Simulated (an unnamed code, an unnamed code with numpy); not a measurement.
# Na2S: the band gap under zero-point and thermal motion, part 2 of 2

How does the gap of Na2S change when the atoms vibrate?

unnamed code; DFT PBEsol, scalar-relativistic, plane waves, PAW; PAW set soft_1.

So far, highest frequency (cm⁻¹): step 5 (phonons) 277.

The database entry behind the starting cell differs from later determinations by our own check (about 0.15 % long), so it need not match the best structure at ambient conditions.

### 9. The gap's renormalisation

Each thermal configuration displaces all atoms of the supercell along all modes at once, with r.m.s. amplitudes and random signs, and is paired with its mirror image. A pair's edges are averaged and taken against the cell at rest. The pairs give the spread. Only the first pair of displaced runs is shown.

This step: DFT PBEsol, scalar-relativistic, plane waves, PAW; PAW set soft_1 (unnamed code with numpy post-processing).

This step gave:

| Property | Result |
| --- | --- |
| gap at rest | 2.345 eV |
| modes left out | 0 |
| atoms | 81 |
| zero point renormalisation | -90.8 meV |
| Fröhlich term left out | -182.2 meV at 0 K: isotropic Froehlich term of the waves longer than the supercell, not in the shifts above |

Fixed cell; edges from the mean electrostatic potential; means over the degenerate sets; no Froehlich term for waves longer than the supercell. Renormalisation, by row:

| T (K) | pairs of lines | gap shift (meV) | standard error (meV) | valence edge (meV) | conduction edge (meV) | potential energy (meV/atom) | harmonic value (meV/atom) | pressure change (GPa) |
| --- | --- | --- | --- | --- | --- | --- | --- | --- |
| 0 | 3 | -90.8 | 6 | 73.8 | -17 | 15.39 | 15.24 | 0.23 |
| 300 | 3 | -190.3 | 11.4 | 146.8 | -43.5 | 41.51 | 40.44 | 0.6 |
| 600 | 3 | -330 | 16 | 247.3 | -82.7 | 81.84 | 77.68 | 1.17 |

Electron-phonon part at fixed cell. The gap by temperature:

| temperature (K) | gap (eV) |
| --- | --- |
| 0 | 2.25 |
| 300 | 2.15 |
| 600 | 2.02 |

### 10. Another volume, V/V0 0.985

A slightly different volume, for the modes' and the gap's change with it.

This step: DFT PBEsol, scalar-relativistic, plane waves, PAW; PAW set soft_1 (unnamed code).

System of this step: Na2S. Symmetry: Fm-3m, No. 225, cubic system. Conventional cell: a = 6.514 Å, b = 6.514 Å, c = 6.514 Å, α = 90.00°, β = 90.00°, γ = 90.00°. Na has 4 S at 2.82 Å nearest. S has 8 Na at 2.82 Å nearest. Farther neighbours and most contacts between anions are not listed.

input.yaml

```yaml
crystal:
  lattice:
    - [0.0, 3.2570499736, 3.2570499736]
    - [3.2570499736, 0.0, 3.2570499736]
    - [3.2570499736, 3.2570499736, 0.0]
  atoms:
    - { symbol: Na, position: [0.25, 0.25, 0.25] }
    - { symbol: Na, position: [0.75, 0.75, 0.75] }
    - { symbol: S, position: [0.0, 0.0, 0.0] }
kpoints:
  mp_grid: { grid: [9, 9, 9] }
hamiltonian:
  xc: pbesol
  pseudopotentials: { kind: paw, paw: { folder: soft_1 }, xc_functional: pbe }
scf:
  occupations: { method: fixed }
output:
  forces: true
  stress: true
  eigenvalues: true
```

Started as:

```sh
$ dft run input.yaml --threads 4 --pin off --max-ram 10240MiB --backend cpu --events-out ev --progress --plain --runs-dir out
```

It took 0.81 s on 4 threads of Arm Neoverse V1, shared host; peak memory 0.32 GiB; 2.6 s of CPU time.

Numbers from this step:

```yaml
free_energy: -3839.8463 eV
pressure: -0.1674 GPa
energy_per_atom: -1279.9488 eV
volume_per_atom: 23.03 Å³/atom
gap_on_the_ground_state_mesh: 2.409 eV
direct_gap_on_the_ground_state_mesh: 2.409 eV
```

At this level the gap is 2.41 eV on the k-mesh of the self-consistent run, which can miss the band edges.

### 11. Band edges at this volume, V/V0 0.985

input.yaml, the sections that differ from step 10:

```yaml
scf:
  occupations: { method: gaussian, width: 0.01 }
  n_extra_bands: 9
output:
  eigenvalues: true
  eigenstates: { kpoints: [[0.0, 0.0, 0.0], [0.0, 0.0, 0.0]] }
checkpoint:
  read: start.run
  write: ck
  compress: false
  write_wavefunctions: false
  write_every: 100000
# crystal, kpoints, hamiltonian: as in step 10
```

Elapsed: 0.92 s, on 4 threads; peak memory 0.32 GiB; 2.9 s of CPU time.

From the run's Fermi level; bands 1 to 12 are filled. Levels at the listed points:

| k1 | k2 | k3 | band 10 (eV) | band 11 (eV) | band 12 (eV) | band 13 (eV) | band 14 (eV) | band 15 (eV) |
| --- | --- | --- | --- | --- | --- | --- | --- | --- |
| 0 | 0 | 0 | -1.205 | -1.205 | -1.205 | 1.205 | 6.479 | 6.479 |
| 0 | 0 | 0 | -1.205 | -1.205 | -1.205 | 1.205 | 6.479 | 6.479 |

### 12. Phonons, V/V0 0.985

input.yaml, the sections that differ from step 11:

```yaml
scf:
  occupations: { method: fixed }
output:
  eigenvalues: true
phonons:
  method: dfpt
  qmesh: [3, 3, 3]
  temperatures: { t_max: 1000, t_step: 50 }
  qpath:
    path:
      - [[0.0, 0.0, 0.0], [0.5, 0.0, 0.5], [0.625, 0.25, 0.625]]
      - [[0.375, 0.375, 0.75], [0.0, 0.0, 0.0], [0.5, 0.5, 0.5], [0.5, 0.25, 0.75], [0.5, 0.0, 0.5]]
    npoints: 10
# crystal, kpoints, hamiltonian: as in step 11
# checkpoint: removed
```

Wall time 1.7 min (4 threads); peak memory 1.2 GiB.

LO-TO term included. Phonon branches along the path, in cm⁻¹:

| point | branch 1 | branch 2 | branch 3 | branch 4 | branch 5 | branch 6 | branch 7 | branch 8 | branch 9 |
| --- | --- | --- | --- | --- | --- | --- | --- | --- | --- |
| Γ | 0 | 0 | 0 | 187 | 187 | 187 | 202 | 202 | 283 |
| halfway | 72 | 72 | 129 | 154 | 172 | 172 | 212 | 212 | 272 |
| X | 110 | 120 | 120 | 156 | 156 | 213 | 213 | 216 | 242 |
| halfway | 110 | 123 | 123 | 152 | 162 | 212 | 213 | 213 | 239 |
| U | 111 | 131 | 131 | 141 | 176 | 206 | 208 | 213 | 233 |
| jump to K | 111 | 131 | 131 | 141 | 176 | 206 | 208 | 213 | 233 |
| halfway | 76 | 80 | 132 | 160 | 168 | 192 | 206 | 208 | 258 |
| Γ | 0 | 0 | 0 | 187 | 187 | 187 | 202 | 202 | 283 |
| halfway | 64 | 64 | 112 | 176 | 176 | 182 | 206 | 206 | 264 |
| L | 99 | 99 | 165 | 165 | 166 | 201 | 204 | 204 | 218 |
| halfway | 112 | 114 | 136 | 156 | 180 | 190 | 211 | 214 | 225 |
| W | 112 | 119 | 152 | 152 | 161 | 204 | 204 | 224 | 224 |
| halfway | 111 | 120 | 132 | 157 | 158 | 209 | 211 | 216 | 236 |
| X | 110 | 120 | 120 | 156 | 156 | 213 | 213 | 216 | 242 |

On this path the spectrum ends at 283 cm⁻¹ (at Γ). No branch goes imaginary on this path.

### 13. Another volume, V/V0 1.015

The cell differs from the one that the last finished run ended in (a 4.606 → 4.652 Å, b 4.606 → 4.652 Å, c 4.606 → 4.652 Å).

input.yaml, the sections that differ from step 12:

```yaml
crystal:
  lattice:
    - [0.0, 3.2897863377, 3.2897863377]
    - [3.2897863377, 0.0, 3.2897863377]
    - [3.2897863377, 3.2897863377, 0.0]
  atoms:
    - { symbol: Na, position: [0.25, 0.25, 0.25] }
    - { symbol: Na, position: [0.75, 0.75, 0.75] }
    - { symbol: S, position: [0.0, 0.0, 0.0] }
output:
  forces: true
  stress: true
  eigenvalues: true
# kpoints, hamiltonian, scf: as in step 12
# phonons: removed
```

Elapsed: 0.83 s, on 4 threads; peak memory 0.32 GiB.

Numbers from this step:

| Item | Value |
| --- | --- |
| free energy | -3839.8386 eV |
| pressure | -0.9763 GPa |
| energy per atom | -1279.9462 eV |
| volume per atom | 23.74 Å³/atom |
| gap on the ground-state mesh | 2.315 eV |
| direct gap on the ground-state mesh | 2.315 eV |

For the gap on the ground-state mesh, step 10 gave 2.41 eV; this run, with V/V0 1.015, gives 2.31 eV.

### 14. Band edges at this volume, V/V0 1.015

input.yaml, the sections that differ from step 13:

```yaml
scf:
  occupations: { method: gaussian, width: 0.01 }
  n_extra_bands: 9
output:
  eigenvalues: true
  eigenstates: { kpoints: [[0.0, 0.0, 0.0], [0.0, 0.0, 0.0]] }
checkpoint:
  read: start.run
  write: ck
  compress: false
  write_wavefunctions: false
  write_every: 100000
# crystal, kpoints, hamiltonian: as in step 13
```

Elapsed: 0.91 s, on 4 threads; peak memory 0.32 GiB.

### 15. Phonons, V/V0 1.015

input.yaml, the sections that differ from step 14:

```yaml
scf:
  occupations: { method: fixed }
output:
  eigenvalues: true
phonons:
  method: dfpt
  qmesh: [3, 3, 3]
  temperatures: { t_max: 1000, t_step: 50 }
  qpath:
    path:
      - [[0.0, 0.0, 0.0], [0.5, 0.0, 0.5], [0.625, 0.25, 0.625]]
      - [[0.375, 0.375, 0.75], [0.0, 0.0, 0.0], [0.5, 0.5, 0.5], [0.5, 0.25, 0.75], [0.5, 0.0, 0.5]]
    npoints: 10
# crystal, kpoints, hamiltonian: as in step 14
# checkpoint: removed
```

The job ended after 1.8 min (4 threads; peak memory 1.2 GiB; 6.9 min of CPU time).

### 16. Thermal expansion and the gap

Mode Grüneisen parameters and the bulk modulus give the expansion, and the volume potential turns it into a shift of the gap.

This step: DFT PBEsol, scalar-relativistic, plane waves, PAW; PAW set soft_1 (unnamed code with numpy post-processing).

This step gave:

| Quantity | Value |
| --- | --- |
| bulk modulus | 27 GPa |
| mean Grüneisen | 1.396 |
| volume deformation potential of the gap | -3.147 eV |

Modes matched by rank; isotropic. Lattice part, by row:

| T (K) | dV/V from the static cell (%) | volume expansion (1e-6/K) | gap shift (meV) |
| --- | --- | --- | --- |
| 0 | 1.123 | - | -35.4 |
| 100 | 1.354 | 56.8 | -42.6 |
| 200 | 2.071 | 80.5 | -65.2 |
| 300 | 2.911 | 86.5 | -91.6 |
| 400 | 3.789 | 88.7 | -119.2 |
| 600 | 5.582 | 90.3 | -175.7 |
| 800 | 7.395 | 90.9 | -232.8 |

### 17. Outcome

```json
{"gap shift at 0 K, 3×3×3 cells (81 atoms)": "-91 meV ± 6", "gap shift at 300 K, 3×3×3 cells (81 atoms)": "-190 meV ± 11", "gap shift at 600 K, 3×3×3 cells (81 atoms)": "-330 meV ± 16", "shift by zero-point expansion": "-35 meV", "further shift by expansion from 0 to 300 K": "-56 meV"}
```

What this shows: Zero-point motion shifts the gap of Na2S by about -91 meV in a supercell of 81 atoms. From 0 to 600 K the vibrations narrow the gap by 239 meV at fixed cell. The crystal is polar: long-wave LO modes that the supercell lacks would add about -182 meV at 0 K by a Fröhlich model. The method is adiabatic and samples the harmonic distribution with a few configurations. The expansion comes from force constants on a 3×3×3 mesh. Without spin–orbit coupling the valence top is threefold; the coupling would split off one band and change the heavy-hole masses. The PAW files were made for PBE, whichever functional acts on the valence electrons.

[Launcher and loader lines and one remark on files are left out of these logs.]

[Logs are printed without paths, hosts, clocks, repeated set-up lines and the standing remarks that a program may print on its own settings, such as how far it seeks lower states.]

[Hosts, paths, dates, database ids (printed as entryN), source tags and the programs' standing remarks are cut or masked in the printed files.]
